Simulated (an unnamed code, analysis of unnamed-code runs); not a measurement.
# A defect in a sheet: V_Ca in monolayer CaHBr, part 2 of 3

Question: what does V_Ca cost in monolayer CaHBr, which spin state does it take, and where do its states lie against the vacuum level? Model: a cell of 54 host atoms with 1 Ca taken out, with vacuum above and below.

unnamed code; plane-wave PAW DFT, PBE and PBE0; supercells relaxed in a periodic cell with vacuum, the primitive cell and the final single points with the Coulomb interaction cut along the normal.

So far. Step 4 (Band edges against the vacuum level): The band edges were searched for over the zone, on the density of this mesh. The valence top lies 6.85 eV and the conduction bottom 2.63 eV below the vacuum level: a gap of 4.22 eV.

## Step 5: Relaxing the neutral defect

Level of this step: plane-wave PAW DFT, PBE, fully periodic cell with vacuum; relaxation of a defect in a monolayer at fixed charge, a uniform background where charged (unnamed code).

Atoms start from random displacements, so no symmetry is imposed. The relaxation runs in a plain periodic cell, 19 Å high against 38 Å with the cut-off, with 14 Å between the perfect sheet and its image; that is cheaper, but a defect with a dipole feels the field of its images there. Several total moments are run in turn (0 without spin polarisation, the others held), because an open shell can settle in more than one spin state.

The input, q0.relax_smeared/input.yaml:

```yaml
crystal:
  lattice:
    - [11.48911016, 0.0, 0.0]
    - [0.0, 11.48911016, 0.0]
    - [0.0, 0.0, 19.0]
  atoms:
    - { symbol: Ca, position: [0.0, 0.0, 0.56826808] }
    - { symbol: Ca, position: [0.16666667, 0.16666667, 0.43173192] }
    - { symbol: H, position: [0.16666667, 0.0, 0.5] }
    - { symbol: H, position: [0.0, 0.16666667, 0.5] }
    - { symbol: Br, position: [0.16666667, 0.16666667, 0.64089359] }
    - { symbol: Br, position: [0.0, 0.0, 0.35910641] }
    - { symbol: Ca, position: [0.0, 0.33333333, 0.56826808] }
    - { symbol: Ca, position: [0.16666667, 0.5, 0.43173192] }
    - { symbol: H, position: [0.16666667, 0.33333333, 0.5] }
    - { symbol: H, position: [0.0, 0.5, 0.5] }
    - { symbol: Br, position: [0.16666667, 0.5, 0.64089359] }
    - { symbol: Br, position: [0.0, 0.33333333, 0.35910641] }
    - { symbol: Ca, position: [0.0, 0.66666667, 0.56826808] }
    - { symbol: Ca, position: [0.16666667, 0.83333333, 0.43173192] }
    - { symbol: H, position: [0.16666667, 0.66666667, 0.5] }
    - { symbol: H, position: [0.0, 0.83333333, 0.5] }
    - { symbol: Br, position: [0.16666667, 0.83333333, 0.64089359] }
    - { symbol: Br, position: [0.0, 0.66666667, 0.35910641] }
    - { symbol: Ca, position: [0.33333333, 0.0, 0.56826808] }
    - { symbol: Ca, position: [0.5, 0.16666667, 0.43173192] }
    - { symbol: H, position: [0.5, 0.0, 0.5] }
    - { symbol: H, position: [0.33333333, 0.16666667, 0.5] }
    - { symbol: Br, position: [0.5, 0.16666667, 0.64089359] }
    - { symbol: Br, position: [0.33333333, 0.0, 0.35910641] }
    - { symbol: Ca, position: [0.33333333, 0.33333333, 0.56826808] }
    - { symbol: H, position: [0.5, 0.33333333, 0.5] }
    - { symbol: H, position: [0.33333333, 0.5, 0.5] }
    - { symbol: Br, position: [0.5, 0.5, 0.64089359] }
    - { symbol: Br, position: [0.33333333, 0.33333333, 0.35910641] }
    - { symbol: Ca, position: [0.33333333, 0.66666667, 0.56826808] }
    - { symbol: Ca, position: [0.5, 0.83333333, 0.43173192] }
    - { symbol: H, position: [0.5, 0.66666667, 0.5] }
    - { symbol: H, position: [0.33333333, 0.83333333, 0.5] }
    - { symbol: Br, position: [0.5, 0.83333333, 0.64089359] }
    - { symbol: Br, position: [0.33333333, 0.66666667, 0.35910641] }
    - { symbol: Ca, position: [0.66666667, 0.0, 0.56826808] }
    - { symbol: Ca, position: [0.83333333, 0.16666667, 0.43173192] }
    - { symbol: H, position: [0.83333333, 0.0, 0.5] }
    - { symbol: H, position: [0.66666667, 0.16666667, 0.5] }
    - { symbol: Br, position: [0.83333333, 0.16666667, 0.64089359] }
    - { symbol: Br, position: [0.66666667, 0.0, 0.35910641] }
    - { symbol: Ca, position: [0.66666667, 0.33333333, 0.56826808] }
    - { symbol: Ca, position: [0.83333333, 0.5, 0.43173192] }
    - { symbol: H, position: [0.83333333, 0.33333333, 0.5] }
    - { symbol: H, position: [0.66666667, 0.5, 0.5] }
    - { symbol: Br, position: [0.83333333, 0.5, 0.64089359] }
    - { symbol: Br, position: [0.66666667, 0.33333333, 0.35910641] }
    - { symbol: Ca, position: [0.66666667, 0.66666667, 0.56826808] }
    - { symbol: Ca, position: [0.83333333, 0.83333333, 0.43173192] }
    - { symbol: H, position: [0.83333333, 0.66666667, 0.5] }
    - { symbol: H, position: [0.66666667, 0.83333333, 0.5] }
    - { symbol: Br, position: [0.83333333, 0.83333333, 0.64089359] }
    - { symbol: Br, position: [0.66666667, 0.66666667, 0.35910641] }
basis:
  ecutwfc: 420
  xc_grid: 2
hamiltonian:
  xc: pbe
kpoints:
  mp_grid: { grid: [2, 2, 1] }
scf:
  occupations: { method: fermi_dirac, width: 0.01 }
  max_iter: 100
output:
  forces: true
relax:
  f_tol: 0.02
  max_steps: 80
  random_displacement: { amplitude: 0.05, seed: 5896 }
```

Run with:

```console
> dft run input.yaml --threads 4 --pin off --max-ram 10362MiB --backend cpu --events-out ev --progress --plain --runs-dir out
```

Numbers of over 12 decimals in the logs are rounded to 6 here.

Log:

```text
[...]
Crystal: 53 atoms, lattice volume = 2507.993 Å³
Basis set: ecut = 420 eV, 48983 PW (Γ), exchange–correlation on 160×160×256 points (8 copies of the dense FFT grid, shifted against one another)
Bands: 210, of which v1, the nominal top of the filled ones, is band 157 counted from 1 (156 counted from 0)
Symmetry: 1 space group operations
k-points: 4
[...]
SCF iter   1: F=—  HF=-81334.158945 eV  |F-HF|=—  |Δ(HF+E_count)|=         —  Δρ=5.65e-3  dr2=2.99e0  ethr=1.77e-3  ⟨swp⟩=11.8  Hψ=5212  notcnv=0  defer=124
[...]
SCF iter  19: F=-81333.588925 eV  HF=-81333.588926 eV  |F-HF|=1.13e-6  |Δ(HF+E_count)|=   5.58e-7  Δρ=8.42e-6  dr2=3.99e-6  ethr=3.18e-9  ⟨swp⟩=4.0  Hψ=2210  notcnv=0
SCF 1 converged in 19 iterations: F = -81333.588925 eV  dr2 = 3.99e-6
[...]
relax step   1: F+E_penalty+E_count = -81333.58892515 eV  Δ(F+E_penalty+E_count) = +0.000e0 eV  max|allowed force component| = 5.527e-1 eV/Å  Δτ_max = 0.0000 Å  (19 SCF iters, dr2 threshold 1.00e-5 eV, accepted)
[...]
relax step   2: F+E_penalty+E_count = -81334.06154043 eV  Δ(F+E_penalty+E_count) = -4.726e-1 eV  max|allowed force component| = 3.457e-1 eV/Å  Δτ_max = 0.1991 Å  (11 SCF iters, dr2 threshold 1.91e-5 eV, accepted)
relax step   3: F+E_penalty+E_count = -81334.16621589 eV  Δ(F+E_penalty+E_count) = -1.047e-1 eV  max|allowed force component| = 1.956e-1 eV/Å  Δτ_max = 0.2000 Å  (9 SCF iters, dr2 threshold 7.47e-6 eV, accepted)
relax step   4: F+E_penalty+E_count = -81334.25929801 eV  Δ(F+E_penalty+E_count) = -9.308e-2 eV  max|allowed force component| = 9.259e-2 eV/Å  Δτ_max = 0.0741 Å  (8 SCF iters, dr2 threshold 1.22e-5 eV, accepted)
relax step   5: F+E_penalty+E_count = -81334.28545047 eV  Δ(F+E_penalty+E_count) = -2.615e-2 eV  max|allowed force component| = 1.248e-1 eV/Å  Δτ_max = 0.0495 Å  (8 SCF iters, dr2 threshold 1.92e-6 eV, accepted)
relax step   6: F+E_penalty+E_count = -81334.42838930 eV  Δ(F+E_penalty+E_count) = -1.429e-1 eV  max|allowed force component| = 4.036e-1 eV/Å  Δτ_max = 0.1954 Å  (8 SCF iters, dr2 threshold 3.49e-6 eV, accepted)
relax step   7: F+E_penalty+E_count = -81334.74548437 eV  Δ(F+E_penalty+E_count) = -3.171e-1 eV  max|allowed force component| = 8.189e-1 eV/Å  Δτ_max = 0.1949 Å  (6 SCF iters, dr2 threshold 1.00e-4 eV, accepted)
relax step   8: F+E_penalty+E_count = -81335.25986296 eV  Δ(F+E_penalty+E_count) = -5.144e-1 eV  max|allowed force component| = 1.316e0 eV/Å  Δτ_max = 0.1965 Å  (5 SCF iters, dr2 threshold 1.00e-4 eV, accepted)
relax step   9: F+E_penalty+E_count = -81335.54618124 eV  Δ(F+E_penalty+E_count) = -2.863e-1 eV  max|allowed force component| = 1.561e0 eV/Å  Δτ_max = 0.1078 Å  (5 SCF iters, dr2 threshold 1.00e-4 eV, accepted)
relax step  10: F+E_penalty+E_count = -81336.04019823 eV  Δ(F+E_penalty+E_count) = -4.940e-1 eV  max|allowed force component| = 1.797e0 eV/Å  Δτ_max = 0.2000 Å  (5 SCF iters, dr2 threshold 1.00e-4 eV, accepted)
relax step  11: F+E_penalty+E_count = -81336.94549798 eV  Δ(F+E_penalty+E_count) = -9.053e-1 eV  max|allowed force component| = 1.258e0 eV/Å  Δτ_max = 0.1949 Å  (5 SCF iters, dr2 threshold 1.00e-4 eV, accepted)
relax step  12: F+E_penalty+E_count = -81335.90511550 eV  Δ(F+E_penalty+E_count) = +1.040e0 eV  max|allowed force component| = 1.445e1 eV/Å  Δτ_max = 0.1956 Å  (5 SCF iters, dr2 threshold 1.00e-4 eV, rejected (line search))
relax step  13: F+E_penalty+E_count = -81337.32086492 eV  Δ(F+E_penalty+E_count) = -3.754e-1 eV  max|allowed force component| = 6.789e-1 eV/Å  Δτ_max = 0.0929 Å  (7 SCF iters, accepted)
relax step  14: F+E_penalty+E_count = -81337.52311498 eV  Δ(F+E_penalty+E_count) = -2.023e-1 eV  max|allowed force component| = 5.465e-1 eV/Å  Δτ_max = 0.0965 Å  (4 SCF iters, dr2 threshold 1.00e-4 eV, accepted)
relax step  15: F+E_penalty+E_count = -81337.75618627 eV  Δ(F+E_penalty+E_count) = -2.331e-1 eV  max|allowed force component| = 3.728e-1 eV/Å  Δτ_max = 0.1463 Å  (4 SCF iters, dr2 threshold 8.70e-5 eV, accepted)
relax step  16: F+E_penalty+E_count = -81337.92940303 eV  Δ(F+E_penalty+E_count) = -1.732e-1 eV  max|allowed force component| = 7.594e-1 eV/Å  Δτ_max = 0.1925 Å  (4 SCF iters, dr2 threshold 6.47e-5 eV, accepted)
relax step  17: F+E_penalty+E_count = -81338.00488927 eV  Δ(F+E_penalty+E_count) = -7.549e-2 eV  max|allowed force component| = 5.263e-1 eV/Å  Δτ_max = 0.2000 Å  (4 SCF iters, dr2 threshold 1.00e-4 eV, accepted)
relax step  18: F+E_penalty+E_count = -81338.05242227 eV  Δ(F+E_penalty+E_count) = -4.753e-2 eV  max|allowed force component| = 1.131e0 eV/Å  Δτ_max = 0.1926 Å  (5 SCF iters, dr2 threshold 1.00e-4 eV, accepted)
relax step  19: F+E_penalty+E_count = -81338.11583665 eV  Δ(F+E_penalty+E_count) = -6.341e-2 eV  max|allowed force component| = 1.867e-1 eV/Å  Δτ_max = 0.2000 Å  (5 SCF iters, dr2 threshold 1.00e-4 eV, accepted)
relax step  20: F+E_penalty+E_count = -81338.07751429 eV  Δ(F+E_penalty+E_count) = +3.832e-2 eV  max|allowed force component| = 2.670e-1 eV/Å  Δτ_max = 0.2000 Å  (6 SCF iters, dr2 threshold 2.18e-6 eV, rejected (line search))
relax step  21: F+E_penalty+E_count = -81338.13916448 eV  Δ(F+E_penalty+E_count) = -2.333e-2 eV  max|allowed force component| = 3.515e-1 eV/Å  Δτ_max = 0.0998 Å  (7 SCF iters, accepted)
relax step  22: F+E_penalty+E_count = -81338.14946438 eV  Δ(F+E_penalty+E_count) = -1.030e-2 eV  max|allowed force component| = 7.850e-2 eV/Å  Δτ_max = 0.1000 Å  (5 SCF iters, dr2 threshold 7.72e-6 eV, accepted)
relax step  23: F+E_penalty+E_count = -81338.15541409 eV  Δ(F+E_penalty+E_count) = -5.950e-3 eV  max|allowed force component| = 8.721e-2 eV/Å  Δτ_max = 0.1139 Å  (6 SCF iters, accepted)
relax step  24: F+E_penalty+E_count = -81338.15624677 eV  Δ(F+E_penalty+E_count) = -8.327e-4 eV  max|allowed force component| = 2.569e-2 eV/Å  Δτ_max = 0.0217 Å  (5 SCF iters, dr2 threshold 4.75e-7 eV, accepted)
relax step  25: F+E_penalty+E_count = -81338.15676348 eV  Δ(F+E_penalty+E_count) = -5.167e-4 eV  max|allowed force component| = 6.225e-3 eV/Å  Δτ_max = 0.0393 Å  (6 SCF iters, accepted)
relax step  26: F+E_penalty+E_count = -81338.15704095 eV  Δ(F+E_penalty+E_count) = -2.775e-4 eV  max|allowed force component| = 1.055e-2 eV/Å  Δτ_max = 0.0429 Å  (6 SCF iters, accepted)
relax step  27: F+E_penalty+E_count = -81338.15723153 eV  Δ(F+E_penalty+E_count) = -1.906e-4 eV  max|allowed force component| = 8.346e-3 eV/Å  Δτ_max = 0.0540 Å  (6 SCF iters, accepted)
[...]
relax step  28: F+E_penalty+E_count = -81338.15733491 eV  Δ(F+E_penalty+E_count) = -1.034e-4 eV  max|allowed force component| = 4.577e-3 eV/Å  Δτ_max = 0.0384 Å  (5 SCF iters, accepted)
SCF converged after 5 iterations
Free energy (F): -81338.157335 eV
[...]
Internal energy: -81338.157335 eV  (E = F + TS)
E sigma→0 (E₀):  -81338.157335 eV
Fermi energy:    -0.423066 eV
[...]
--- Forces (eV/Å), atoms counted from 1 ---
  atom   1  Ca     0.00028726    -0.00088266     0.00061479
  atom   2  Ca     0.00115720     0.00057893     0.00080914
  [... 23 atoms left out ...]
  atom  26  H      0.00102748    -0.00044839     0.00086518
  atom  27  H      0.00117337     0.00049721    -0.00053826
  [... 1 atom left out ...]
  atom  29  Br    -0.00063661    -0.00168138    -0.00059166
  atom  30  Ca    -0.00089638     0.00192791    -0.00101245
  [... 1 atom left out ...]
  atom  32  H     -0.00021924    -0.00117146     0.00000788
  [... 2 atoms left out ...]
  atom  35  Br     0.00015123    -0.00113464     0.00122602
  [... 9 atoms left out ...]
  atom  45  H      0.00103542     0.00058355    -0.00033114
  [... 1 atom left out ...]
  atom  47  Br    -0.00217239     0.00323800     0.00457592
  atom  48  Ca     0.00179005     0.00143319    -0.00113403
  [... 4 atoms left out ...]
  atom  53  Br     0.00116794     0.00110633    -0.00008201
  max |Σ_I F_I| component: 6.13e-5 eV/Å
--- Relaxed structure (28 steps of the walk, 26 accepted, 0 SCFs on fresh bases) ---
  F+E_penalty+E_count = -81338.15733491 eV   max|allowed force component| = 4.577e-3 eV/Å
  atoms:
    - { symbol: Ca, position: [0.001843, -0.001171, 0.564853] }
    - { symbol: Ca, position: [0.170447, 0.167967, 0.430362] }
    [... 23 atoms left out ...]
    - { symbol: H, position: [0.548924, 0.446131, 0.498582] }
    - { symbol: H, position: [0.320502, 0.493573, 0.511276] }
    [... 1 atom left out ...]
    - { symbol: Br, position: [0.336635, 0.326701, 0.363193] }
    - { symbol: Ca, position: [0.335962, 0.664693, 0.564641] }
    [... 1 atom left out ...]
    - { symbol: H, position: [0.507070, 0.680240, 0.511314] }
    [... 2 atoms left out ...]
    - { symbol: Br, position: [0.329861, 0.670818, 0.361285] }
    [... 9 atoms left out ...]
    - { symbol: H, position: [0.582333, 0.413383, 0.469768] }
    [... 1 atom left out ...]
    - { symbol: Br, position: [0.676705, 0.323930, 0.356273] }
    - { symbol: Ca, position: [0.664276, 0.682587, 0.575222] }
    [... 4 atoms left out ...]
    - { symbol: Br, position: [0.673862, 0.663824, 0.363320] }
```

The job ended after 6 min (4 threads of Intel Xeon 6975P-C (Granite Rapids), shared host; peak memory 8.4 GiB).

In the next tables energies count from the displaced start, and moves from the positions in the input.

The steps of the relaxation (22 of 28):

```csv
step,energy less that of the first step (eV),largest force component (eV/Å)
1,0.0000,0.5527
2,-0.4726,0.3457
4,-0.6704,0.0926
5,-0.6965,0.1248
6,-0.8395,0.4036
7,-1.1566,0.8189
9,-1.9573,1.5614
10,-2.4513,1.7971
11,-3.3566,1.2579
13,-3.7319,0.6789
14,-3.9342,0.5465
15,-4.1673,0.3728
16,-4.3405,0.7594
18,-4.4635,1.1309
19,-4.5269,0.1867
20,-4.4886,0.2670
22,-4.5605,0.0785
23,-4.5665,0.0872
24,-4.5673,0.0257
25,-4.5678,0.0062
27,-4.5683,0.0083
28,-4.5684,0.0046
```

Relaxation steps 12, 20 were tried and not accepted.

The atoms that moved most (Å, from the sites as typed, ahead of the random displacement, the mean shift of all atoms taken out):

```csv
atom,dx,dy,dz,length
H45,-0.969,-1.000,-0.573,1.506
H26,0.562,1.291,-0.026,1.408
Ca42,0.125,-0.123,0.296,0.344
H32,0.081,0.151,0.216,0.276
H27,-0.148,-0.079,0.216,0.273
Ca43,0.098,-0.007,-0.213,0.234
Ca20,0.010,-0.095,-0.212,0.233
Ca48,-0.028,0.178,0.133,0.224
```

The atoms nearest to the centre after the run:

```csv
atom,distance (Å)
H26,1.521
H45,1.552
H27,2.558
H32,2.565
Br29,3.030
Br53,3.037
Br35,3.076
Br47,3.205
```

Among the atoms that came to bonding distance: H45–H26 0.77 Å (from 2.71).

All neutral relaxations:

```csv
moment (μB),filling,outcome,structures computed,largest displacement from the input (Å),added thickness (Å),time
0,fixed,not converged,-,-,-,83 s
0,smeared,converged,28,1.51,0.16,6 min
2,smeared,not converged,-,-,-,4.7 min
```

With the common shift of the atoms taken out, the largest displacement is 1.51 Å, and the sheet with its defect is 0.16 Å thicker than the perfect one.

(Continued in part 3 of 3.)

[Logs are printed without paths, hosts, clocks, repeated set-up lines and the standing remarks that a program may print on its own settings, such as how far it seeks lower states.]

[Hosts, paths, dates, database ids (printed as entryN), source tags and the programs' standing remarks are cut or masked in the printed files.]

[Maps of the electrostatic potential energy from the unnamed code leave out the sawtooth potential of an applied field or a dipole correction, so their vacuum need not be flat.]
